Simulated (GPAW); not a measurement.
An input for GPAW 26.7.0 (ZnGeP2 (I-42d)):

```python
import json
import numpy as np
from gpaw.mpi import world
from ase import Atoms
from gpaw import GPAW, PW, FermiDirac

atoms = Atoms(['Zn', 'Zn', 'Ge', 'Ge', 'P', 'P', 'P', 'P'],
    cell=[[-2.7300000000, 2.7300000000, 5.3800000000],
      [2.7300000000, -2.7300000000, 5.3800000000],
      [2.7300000000, 2.7300000000, -5.3800000000]],
    scaled_positions=[[0.0000000000, 0.0000000000, 0.0000000000],
      [0.7500000000, 0.2500000000, 0.5000000000],
      [0.5000000000, 0.5000000000, 0.0000000000],
      [0.2500000000, 0.7500000000, 0.5000000000],
      [0.3750000000, 0.3890000000, 0.5140000000],
      [0.6110000000, 0.1250000000, 0.9860000000],
      [0.8750000000, 0.8610000000, 0.4860000000],
      [0.1390000000, 0.6250000000, 0.0140000000]],
    pbc=(True, True, True))
calc = GPAW(mode=PW(600),
    xc='PBE',
    kpts={'size': (6, 6, 6), 'gamma': True},
    occupations=FermiDirac(0.001),
    nbands=-10,
    convergence={'density': 1e-6, 'bands': -3},
    maxiter=100,
    txt='gs.txt')
atoms.calc = calc
res = {'energy': atoms.get_potential_energy()}
kpts = calc.get_ibz_k_points()
res['kpts'] = kpts
res['eigenvalues'] = [calc.get_eigenvalues(kpt=k) for k in range(len(kpts))]
res['n_electrons'] = calc.get_number_of_electrons()
calc.write('gs.gpw')

if world.rank == 0:
    with open('result.json', 'w') as f:
        json.dump(res, f, default=lambda x: x.tolist())
```

The database entry behind the starting cell differs from later determinations by our own check (c about 0.5 % long), so it need not match the best structure at ambient conditions.

```sh
mpirun -n 4 gpaw python run.py
```

Question: How long will it take on 4 MPI ranks of Intel Xeon Platinum 8488C (Sapphire Rapids), shared host, and how much memory?

It took 3.3 min; on shared hardware allow 99 s to 6.6 min. Peak host memory was 1.3 GiB.

[Paths, hosts, dates, memory and timing lines, banners, echoed tables and standing remarks are left out of the program output.]

[Logs are printed without paths, hosts, clocks, repeated set-up lines and the standing remarks that a program may print on its own settings, such as how far it seeks lower states.]

[Runs of the session that timed out or met a known fault of the program may be left out.]

[Hosts, paths, dates, database ids (printed as entryN), source tags and the programs' standing remarks are cut or masked in the printed files.]
